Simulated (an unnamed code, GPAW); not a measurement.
# CdF2 (model structure): converging an optical spectrum

Numerical settings are varied one series at a time, to find where the response of CdF2 (model structure) stops changing. The cell is first relaxed with the unnamed code.

Main program and level: GPAW 26.7.0; DFT, PBE, plane-wave PAW (GPAW data sets), scalar-relativistic, RPA, optical limit.

### Step 1. Set-up

The cell holds 3 atoms: 1 Cd and 2 F. Cell: a = 3.128 Å, b = 3.128 Å, c = 28.211 Å, α = 90.0°, β = 90.0°, γ = 90.0°. All Cl replaced by F in a single layer of CdCl2. Vacuum lies along c. The height across the vacuum is the one that the program set for its solve, not the one typed.

### Step 2. Relaxation

The structure was built or cut out here, so it is relaxed before any spectrum is computed.

File input.yaml:

```yaml
crystal:
  lattice:
    - [3.12810118, 0.0, 0.0]
    - [0.0, 3.12810118, 0.0]
    - [0.0, 0.0, 18.87485745]
  atoms:
    - { symbol: Cd, position: [0.0, 0.0, 0.5] }
    - { symbol: F, position: [0.5, 0.0, 0.44157016] }
    - { symbol: F, position: [0.0, 0.5, 0.55842984] }
  periodic: [true, true, false]
kpoints:
  mp_grid: { grid: [7, 7, 1] }
scf:
  occupations: { method: fermi_dirac, width: 0.05 }
hamiltonian:
  xc: pbe
output:
  forces: true
  stress: true
relax:
  f_tol: 0.02
  max_steps: 50
  cell: {}
```

The run is started by

```bash
> dft run input.yaml --threads 1 --pin off --max-ram 5120MiB --backend cpu --events-out ev --progress --plain --runs-dir out
```

Numbers of over 12 decimals in the logs are rounded to 6 here.

What it wrote:

```text
[...]
--- Relaxed structure (13 steps of the walk, 13 accepted, 4 SCFs on fresh bases) ---
  F+E_penalty+E_count = -9871.50708527 eV   max|allowed force component| = 1.375e-3 eV/Å   (the final SCF, on the basis selected at the relaxed cell)
  cell:  # Å, volume = 420.7499 Å³
    - [3.861887, 0, 0]
    - [0, 3.861887, 0.0]
    - [0, 0.0, 28.211420]
  atoms:
    - { symbol: Cd, position: [0, 0, 0.334525] }
    - { symbol: F, position: [0.5, 0, 0.301332] }
    - { symbol: F, position: [0, 0.5, 0.367718] }
[key lines of the parts left out:]
SCF converged after 6 iterations
Free energy (F): -9871.507085 eV
Fermi energy:    -6.473574 eV
P = ½ c Tr σ = 0.0129 N/m
```

Run time: 92 s. Hardware: 1 thread of Intel Xeon at 2.70GHz, shared host; peak memory 0.51 GiB.

The relaxation ends with a largest force component of 0.0014 eV/Å.

### Step 3. Ground state

First the ground state: is it a metal or has it a gap?

The cell differs from the one that the last finished run ended in (c 28.211 → 18.875 Å).

File gs.py:

```python
from ase import Atoms
from ase.dft.bandgap import bandgap
from gpaw import GPAW, PW, FermiDirac

atoms = Atoms(['Cd', 'F', 'F'],
              cell=[[3.861886991300, 0.000000000000, 0.000000000000],
                    [0.000000000000, 3.861886991300, 0.000000000000],
                    [0.000000000000, 0.000000000000, 18.874857450000]],
              scaled_positions=[[1.000000000000, 1.000000000000, 0.500000000000],
                                [0.500000000000, 0.000000000000, 0.450388028900],
                                [0.000000000000, 0.500000000000, 0.549611971100]],
              pbc=[True, True, False])
atoms.calc = GPAW(mode=PW(500), xc='PBE', kpts={'size': (6, 6, 1), 'gamma': True},
                  occupations=FermiDirac(0.05), maxiter=150, txt='gs.txt')
print('energy (eV)', atoms.get_potential_energy())
print('Fermi level (eV)', atoms.calc.get_fermi_level())
print('valence electrons', atoms.calc.get_number_of_electrons())
print('gap (eV)', bandgap(atoms.calc, output=None)[0])
print('direct gap (eV)', bandgap(atoms.calc, direct=True, output=None)[0])
atoms.calc.write('gs.gpw')
```

The run is started by

```bash
> OMP_NUM_THREADS=1 python gs.py
```

What it wrote:

```text
__  _  _
 | _ |_)|_||  |
 |__||  | ||/\| - 26.7.0

Versions:
  Python: 3.12.14
  ASE:    3.29.0
  Numpy:  2.5.5
  Scipy:  1.18.1
  Libxc:  7.0.0

Input parameters:
  mode=PW(ecut=500.0),
  kpts=MonkhorstPack(size=(6, 6, 1), gamma=True),
  maxiter=150,
  occupations=Occupations(name='fermi-dirac', width=0.05, fixmagmom=False),
  xc=XC(name='PBE')

Diagonalizing LCAO Hamiltonian
Converting LCAO to pw mode
   .--------.
[...]
|         15 |         1.244 |     0.000 |
|         16 |         1.877 |     0.000 |

Gap: 3.783 eV
Transition (v -> c):
  (s=0, k=2, n=12, [0.17, 0.17, 0.00]) -> (s=0, k=0, n=13, [0.00, 0.00, 0.00])
Direct/indirect transitions are different
Direct gap: 3.922 eV
Transition at: (s=0, k=0, n=12, [0.00, 0.00, 0.00])
vacuum-level: 1.442  # V

--- standard output ---
energy (eV) -10.141211
Fermi level (eV) -5.721239
valence electrons 26.0
gap (eV) 3.782828
direct gap (eV) 3.921795
[key lines of the parts left out:]
Converged in 9 steps
Free energy:     -10.141211
dipole moment: (-24.036663, -24.036663, -0.000041)  # |e|*Ang
```

There is a gap, 3.78 eV on this mesh (points off the mesh can give less), so no carriers' term is needed.

### Step 4. Bands for the response

At the fixed density, many empty bands are solved on the mesh of the response, since the spectrum sums over them.

File nscf.py:

```python
from ase.dft.bandgap import bandgap
from gpaw import GPAW, FermiDirac

calc = GPAW('gs.gpw').fixed_density(kpts={'size': (15, 15, 1), 'gamma': True}, nbands=73, convergence={'bands': 67},
                                    occupations=FermiDirac(0.001), txt='nscf.txt')
print('gap (eV)', bandgap(calc, output=None)[0])
print('direct gap (eV)', bandgap(calc, direct=True, output=None)[0])
print('top band over the Fermi level (eV)', min(calc.get_eigenvalues(kpt=k)[66] for k in range(len(calc.get_ibz_k_points()))) - calc.get_fermi_level())
calc.write('full.gpw', mode='all')
```

The run is started by

```bash
> OMP_NUM_THREADS=1 python nscf.py
```

What it wrote:

```text
Diagonalizing LCAO Hamiltonian
Converting LCAO to pw mode
convergence criteria:
- Maximum integral of absolute [eigenst]ate change: 4e-08 eV^2 / valence electron
maximum number of iterations: 150

SCF iterations
|iter     |      energy | eigst |  dens |
|iter:   1||             | +3.74 |       |
|iter:   2||             | +2.33 |       |
|iter:   3||             | +1.30 |       |
[...]
|iter:  21||             | -6.94 |       |
|iter:  22||             | -7.33 |       |
|iter:  23||             | -7.57c|       |
SCF steps: 23
  __  _  _
 | _ |_)|_||  |
 |__||  | ||/\| - 26.7.0

Versions:
  Python: 3.12.14
  ASE:    3.29.0
  Numpy:  2.5.5
  Scipy:  1.18.1
  Libxc:  7.0.0

Input parameters:
  mode=PW(ecut=500.0),
  convergence={'bands': 67},
  gpts=array([20, 20, 98]),
  kpts=MonkhorstPack(size=(15, 15, 1), gamma=True),
  maxiter=150,
  nbands=73,
  occupations=Occupations(name='fermi-dirac', width=0.001, fixmagmom=False),
  parallel={},
  xc=XC(name='PBE')

--- standard output ---
gap (eV) 3.785882
direct gap (eV) 3.921795
top band over the Fermi level (eV) 23.595460
```

### Step 5. Dielectric function, RPA

Local fields let the induced charge screen the field inside the cell, which as a rule lowers ε, most along directions where the density is uneven.

File df.py:

```python
from gpaw.response.df import DielectricFunction

df = DielectricFunction('full.gpw', frequencies={'type': 'nonlinear', 'domega0': 0.03, 'omega2': 8},
                        ecut=60,
                        eta=0.15,
                        nbands=67,
                        truncation='2D',
                        txt='df.txt')
for direction in ['x']:
    df.get_polarizability(xc='RPA', direction=direction, filename=f'df_{direction}.csv')
```

The run is started by

```bash
> OMP_NUM_THREADS=1 python df.py
```

What it wrote:

```text
Using integrator: PointIntegrator
NonLinearFrequencyDescriptor(from 0.000 to 47.973 eV, 460 points)
Nonperiodic BCs:  [False False  True]
Using integrator: PointIntegrator
NonLinearFrequencyDescriptor(from 0.000 to 47.973 eV, 460 points)
Nonperiodic BCs:  [False False  True]

Calculating chi0 body with:
    Ground state adapter containing:
    Number of spins: 1
    Number of kpoints: 225
    Number of irreducible kpoints: 36
    Number of completely occupied states: 13
    Number of partially occupied states: 13

    Linear response parametrization:
    q_c: [0.0, 0.0, 0.0]
[...]
Calculating chi0 optical extensions with:
    Ground state adapter containing:
    Number of spins: 1
    Number of kpoints: 225
    Number of irreducible kpoints: 36
    Number of completely occupied states: 13
    Number of partially occupied states: 13

    Linear response parametrization:
    Number of frequency points: 460
    Planewave cutoff: 60.0
    Number of bands: 67
    Number of planewaves: 307
    Broadening (eta): 0.15
Integrating chi0 head and wings.

Symmetries of q_c:
    Direct symmetries (Uq -> q): 8
    Indirect symmetries (TUq -> q): 8
In total 16 allowed symmetries.

36 groups of equivalent kpoints. 84.0% reduction.

Integral kind: spectral function wings
```

The absorbance of the free sheet, E ∥ x has structure finer than the step of the table below, so its rows give means over 0.5 eV, whole bins alone (the curve runs from 0 to 15.0 eV). Peaks (eV: height): 6.82: 1.74, 13.86: 3.30.

Values under the direct gap are tails of Lorentzian lines. Absorbance of the free sheet, E ∥ x against photon energy; means over each step:

photon energy (eV), absorbance of the free sheet, E ∥ x (%) and a bar:
```
      0.5       0.00 
      1.0       0.00 
      1.5       0.00 
      2.0       0.01 
      2.5       0.02 
      3.0       0.03 
      3.5       0.10 #
      4.0       0.62 ######
      4.5       1.14 ###########
      5.0       1.16 ###########
      5.5       1.26 ############
      6.0       1.34 #############
      6.5       1.53 ###############
      7.0       1.60 ################
      7.5       1.40 ##############
      8.0       1.19 ############
      8.5       1.43 ##############
      9.0       1.57 ################
      9.5       2.04 ####################
     10.0       2.44 ########################
     10.5       2.50 #########################
     11.0       2.49 #########################
     11.5       2.25 ######################
     12.0       2.35 #######################
     12.5       2.42 ########################
     13.0       2.43 ########################
     13.5       3.01 ##############################
     14.0       3.03 ##############################
     14.5       2.41 ########################
```

### Step 6. K-mesh of the sum at mesh points

A plain sum over mesh points converges slowly, because sharp features of the joint density of states are sampled at few places.

df.py is that of step 5.

Each run of this series follows a band step on its own mesh, and only the first axis is run.

```
k-mesh of the sum at mesh points  static polarisability along x (Å)  against the last (%)  curve against the last (%)
                           6×6×1                             0.3775                 +0.06                        12.6
                           8×8×1                             0.3773                 -0.01                         5.7
                         10×10×1                             0.3774                 +0.02                         3.5
                         15×15×1                             0.3773                 +0.00                         0.0
```

The curve's departure is the area between Im ε of a run and of the last, over the area under the last, as far as both reach.

The absorbance of the free sheet has structure finer than the step of the table below, so its rows give means over 0.5 eV, whole bins alone (the curve runs from 0 to 15.0 eV). Peaks (eV: height): 6×6×1 6.12: 1.73, 6.76: 1.87, 7.44: 1.83, 8.39: 1.80, 10.95: 3.00, 12.67: 3.22, 13.95: 3.29; 10×10×1 6.71: 1.72, 11.10: 2.60, 13.86: 3.21; 15×15×1 6.82: 1.74, 13.86: 3.30.

The runs together. Table of absorbance of the free sheet by photon energy; means over each step:

| photon energy (eV) | 6×6×1 (%) | 10×10×1 (%) | 15×15×1 (%) |
| --- | --- | --- | --- |
| 0.5 | 4.0e-4 | 4.0e-4 | 4.0e-4 |
| 1.0 | 0.00159 | 0.00159 | 0.00159 |
| 1.5 | 0.00391 | 0.00390 | 0.00390 |
| 2.0 | 0.00808 | 0.00806 | 0.00806 |
| 2.5 | 0.0160 | 0.0160 | 0.0159 |
| 3.0 | 0.0339 | 0.0336 | 0.0336 |
| 3.5 | 0.0994 | 0.0964 | 0.0964 |
| 4.0 | 0.584 | 0.621 | 0.624 |
| 4.5 | 1.27 | 1.13 | 1.14 |
| 5.0 | 1.04 | 1.15 | 1.16 |
| 5.5 | 1.25 | 1.30 | 1.26 |
| 6.0 | 1.48 | 1.34 | 1.34 |
| 6.5 | 1.45 | 1.54 | 1.53 |
| 7.0 | 1.46 | 1.60 | 1.60 |
| 7.5 | 1.58 | 1.40 | 1.40 |
| 8.0 | 1.09 | 1.18 | 1.19 |
| 8.5 | 1.46 | 1.43 | 1.43 |
| 9.0 | 1.60 | 1.56 | 1.57 |
| 9.5 | 2.04 | 2.04 | 2.04 |
| 10.0 | 2.24 | 2.42 | 2.44 |
| 10.5 | 2.73 | 2.51 | 2.50 |
| 11.0 | 2.71 | 2.53 | 2.49 |
| 11.5 | 1.82 | 2.19 | 2.25 |
| 12.0 | 2.21 | 2.41 | 2.35 |
| 12.5 | 2.83 | 2.40 | 2.42 |
| 13.0 | 2.74 | 2.39 | 2.43 |
| 13.5 | 2.36 | 3.08 | 3.01 |
| 14.0 | 3.13 | 3.00 | 3.03 |
| 14.5 | 2.37 | 2.39 | 2.41 |

Even the cheapest run, 6×6×1, lies within 1 % of the last. The whole curve is within 5 % from 10×10×1 on.

### Step 7. Number of bands

Each empty band adds transitions at higher energy and a little to the static response.

df.py, as its differences from that of step 6:

```diff
@@ -5,3 +5,3 @@
                         eta=0.15,
-                        nbands=67,
+                        nbands=17,
                         truncation='2D',
```

The other runs of the series differ from it in this setting alone.

| number of bands | static polarisability along x (Å) | against the last (%) |
| --- | --- | --- |
| 17 bands | 0.2545 | -32.56 |
| 21 bands | 0.2871 | -23.90 |
| 29 bands | 0.3324 | -11.90 |
| 45 bands | 0.358 | -5.11 |
| 67 bands | 0.3773 | +0.00 |

The runs together. Table of absorbance of the free sheet by photon energy; read off at these points:

```csv
photon energy (eV),17 bands (%),29 bands (%),67 bands (%)
0.2,5.4e-5,5.7e-5,5.8e-5
0.3,1.2e-4,1.3e-4,1.3e-4
0.4,2.1e-4,2.3e-4,2.3e-4
0.5,3.4e-4,3.6e-4,3.7e-4
0.6,4.9e-4,5.2e-4,5.3e-4
0.7,6.7e-4,7.2e-4,7.3e-4
0.8,8.9e-4,9.5e-4,9.6e-4
0.9,0.00114,0.00122,0.00123
1.0,0.00143,0.00152,0.00154
1.1,0.00176,0.00187,0.00189
1.2,0.00214,0.00227,0.00229
1.3,0.00256,0.00271,0.00275
1.4,0.00304,0.00322,0.00325
1.5,0.00357,0.00378,0.00382
1.6,0.00417,0.00441,0.00446
1.7,0.00485,0.00512,0.00518
1.8,0.00561,0.00592,0.00599
1.9,0.00648,0.00682,0.00690
2.0,0.00745,0.00783,0.00792
2.1,0.00855,0.00898,0.00908
2.2,0.00981,0.0103,0.0104
2.3,0.0112,0.0118,0.0119
2.4,0.0129,0.0135,0.0136
2.5,0.0148,0.0154,0.0156
2.6,0.0170,0.0177,0.0179
2.7,0.0196,0.0204,0.0206
2.8,0.0228,0.0236,0.0238
2.9,0.0265,0.0274,0.0277
3.0,0.0311,0.0321,0.0324
3.1,0.0368,0.0379,0.0382
3.2,0.0440,0.0452,0.0456
3.3,0.0533,0.0547,0.0551
3.4,0.0660,0.0676,0.0681
3.5,0.0837,0.0855,0.0861
3.6,0.110,0.112,0.113
3.7,0.153,0.155,0.156
3.8,0.227,0.230,0.232
3.9,0.366,0.371,0.373
4.0,0.591,0.597,0.601
4.1,0.859,0.867,0.872
4.2,1.03,1.04,1.05
4.3,1.09,1.10,1.10
4.4,1.14,1.15,1.16
4.5,1.14,1.15,1.15
4.6,1.11,1.12,1.12
4.7,1.13,1.14,1.15
4.8,1.11,1.12,1.12
4.9,1.09,1.10,1.10
5.0,1.14,1.16,1.16
5.1,1.18,1.20,1.21
5.2,1.17,1.20,1.21
5.3,1.20,1.23,1.24
```

The last two runs still differ by 5.1 %, so the number of bands isn't converged to 1 % within this series.

### Step 8. Local-field cutoff

This series holds local fields. The dielectric matrix grows with this cutoff, and its cost grows faster.

df.py, as its differences from that of step 7:

```diff
@@ -3,5 +3,5 @@
 df = DielectricFunction('full.gpw', frequencies={'type': 'nonlinear', 'domega0': 0.03, 'omega2': 8},
-                        ecut=60,
+                        ecut=10,
                         eta=0.15,
-                        nbands=17,
+                        nbands=67,
                         truncation='2D',
```

The other runs of the series differ from it in this setting alone.

| local-field cutoff | static polarisability along x (Å) | against the last (%) | main peak (eV) | curve against the last (%) |
| --- | --- | --- | --- | --- |
| 10 eV | 0.3936 | +6.10 | 13.86 | 10.7 |
| 20 eV | 0.3819 | +2.94 | 13.88 | 4.4 |
| 40 eV | 0.3778 | +1.82 | 13.88 | 2.7 |
| 60 eV | 0.3773 | +1.71 | 13.89 | 2.1 |
| 100 eV | 0.3742 | +0.88 | 13.89 | 1.0 |
| 150 eV | 0.371 | +0.00 | 13.90 | 0.0 |

The absorbance of the free sheet has structure finer than the step of the table below, so its rows give means over 0.5 eV, whole bins alone (the curve runs from 0 to 15.0 eV). Peaks (eV: height): 10 eV 6.76: 1.64, 9.89: 2.93, 13.86: 3.68; 60 eV 6.82: 1.74, 13.86: 3.30; 150 eV 6.82: 1.73, 13.86: 3.27.

The runs together. The absorbance of the free sheet by photon energy; means over each step:

```csv
photon energy (eV),10 eV (%),60 eV (%),150 eV (%)
0.5,4.1e-4,4.0e-4,3.8e-4
1.0,0.00163,0.00159,0.00152
1.5,0.00401,0.00390,0.00372
2.0,0.00829,0.00806,0.00766
2.5,0.0164,0.0159,0.0151
3.0,0.0346,0.0336,0.0315
3.5,0.0997,0.0964,0.0886
4.0,0.649,0.624,0.562
4.5,1.16,1.14,1.06
5.0,1.19,1.16,1.12
5.5,1.28,1.26,1.22
6.0,1.35,1.34,1.31
6.5,1.51,1.53,1.50
7.0,1.49,1.60,1.62
7.5,1.27,1.40,1.43
8.0,1.15,1.19,1.22
8.5,1.59,1.43,1.42
9.0,1.94,1.57,1.54
9.5,2.54,2.04,2.02
10.0,2.85,2.44,2.44
10.5,2.78,2.50,2.50
11.0,2.62,2.49,2.51
11.5,2.32,2.25,2.29
12.0,2.49,2.35,2.38
12.5,2.67,2.42,2.42
13.0,2.78,2.43,2.40
13.5,3.44,3.01,2.96
14.0,3.37,3.03,3.03
14.5,2.72,2.41,2.41
```

From 100 eV on, the result stays within 1 % of the last run. The whole curve is within 5 % from 20 eV on.

### Step 9. Summary of results

```
k-mesh of the sum at mesh points : 6×6×1 (0.3775 Å)
number of bands                  : not converged (0.3773 Å)
local-field cutoff               : 100 eV (0.3742 Å)
```

In words: Settings that hold the static response within 1 %: local-field cutoff: 100 eV; k-mesh of the sum at mesh points: 6×6×1. Not converged here: number of bands. The static response is most sensitive to the number of bands, where the cheapest run is off by 32.6 %. For the whole curve within 5 %: k-mesh of the sum at mesh points: 10×10×1; local-field cutoff: 20 eV. Converging each setting alone doesn't prove that they hold together. Convergence concerns the numerics only. Excitons and phonon-assisted transitions are missing; PBE gaps are as a rule too small, which pulls the onset down and the polarisability up. The sum runs over mesh points, so small or evenly spaced maxima can still be ripples of the mesh. GPAW gives the polarisability directly, with the Coulomb interaction cut off across the sheet. In this version of GPAW the matrix elements of the optical limit are incomplete, which can lower ε − 1 by up to a tenth where first-row anions or d states rule, and shift it by more in d metals.

[Machine, clock and banner lines and Python warnings are left out of the logs.]

[Logs are printed without paths, hosts, clocks, repeated set-up lines and the standing remarks that a program may print on its own settings, such as how far it seeks lower states.]

[Hosts, paths, dates, database ids (printed as entryN), source tags and the programs' standing remarks are cut or masked in the printed files.]
